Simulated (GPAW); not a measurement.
An input for GPAW 26.7.0 (SnO (Romarchite)):

```python
import json
import numpy as np
from gpaw.mpi import world
from gpaw.response.g0w0 import G0W0

gw = G0W0('full.gpw',
    filename='gw',
    kpts=[0, 15],
    bands=(18, 22),
    ecut=75,
    nbands=103,
    integrate_gamma='WS',
    ppa=True,
    xc='rALDA',
    fxc_mode='GWG')
gw.calculate()
res = {mode: {k: v for k, v in r.items() if k != 'sigma_eskwn'}
       for mode, r in gw.all_results.items()}

if world.rank == 0:
    with open('result.json', 'w') as f:
        json.dump(res, f, default=lambda x: x.tolist())
```

```sh
mpirun -n 4 gpaw python run.py
```

The stored states that it reads are on a 4×4×4 mesh. The structure is tetragonal, space group P4/nmm (No. 129). Conventional cell: a = 3.799 Å, b = 3.799 Å, c = 4.841 Å, α = 90.00°, β = 90.00°, γ = 90.00°. Sn has 4 O at 2.22 Å nearest. O has 4 Sn at 2.22 Å nearest. Farther neighbours and most contacts between anions are not listed.

Q: How long will it take on 4 MPI ranks of Intel Xeon Platinum 8259CL at 2.50GHz (Skylake/Cascade Lake), shared host, and how much memory?

It took 8.6 min; on shared hardware allow 4.3 min to 17 min. Peak host memory was 3.0 GiB.

The screening grows as filled bands × empty bands × pairs of k points, times the square of the screening basis for the matrix.

[Paths, hosts, dates, memory and timing lines, banners, echoed tables and standing remarks are left out of the program output.]

[Logs are printed without paths, hosts, clocks, repeated set-up lines and the standing remarks that a program may print on its own settings, such as how far it seeks lower states.]

[Runs of the session that timed out or met a known fault of the program may be left out.]

[Hosts, paths, dates, database ids (printed as entryN), source tags and the programs' standing remarks are cut or masked in the printed files.]
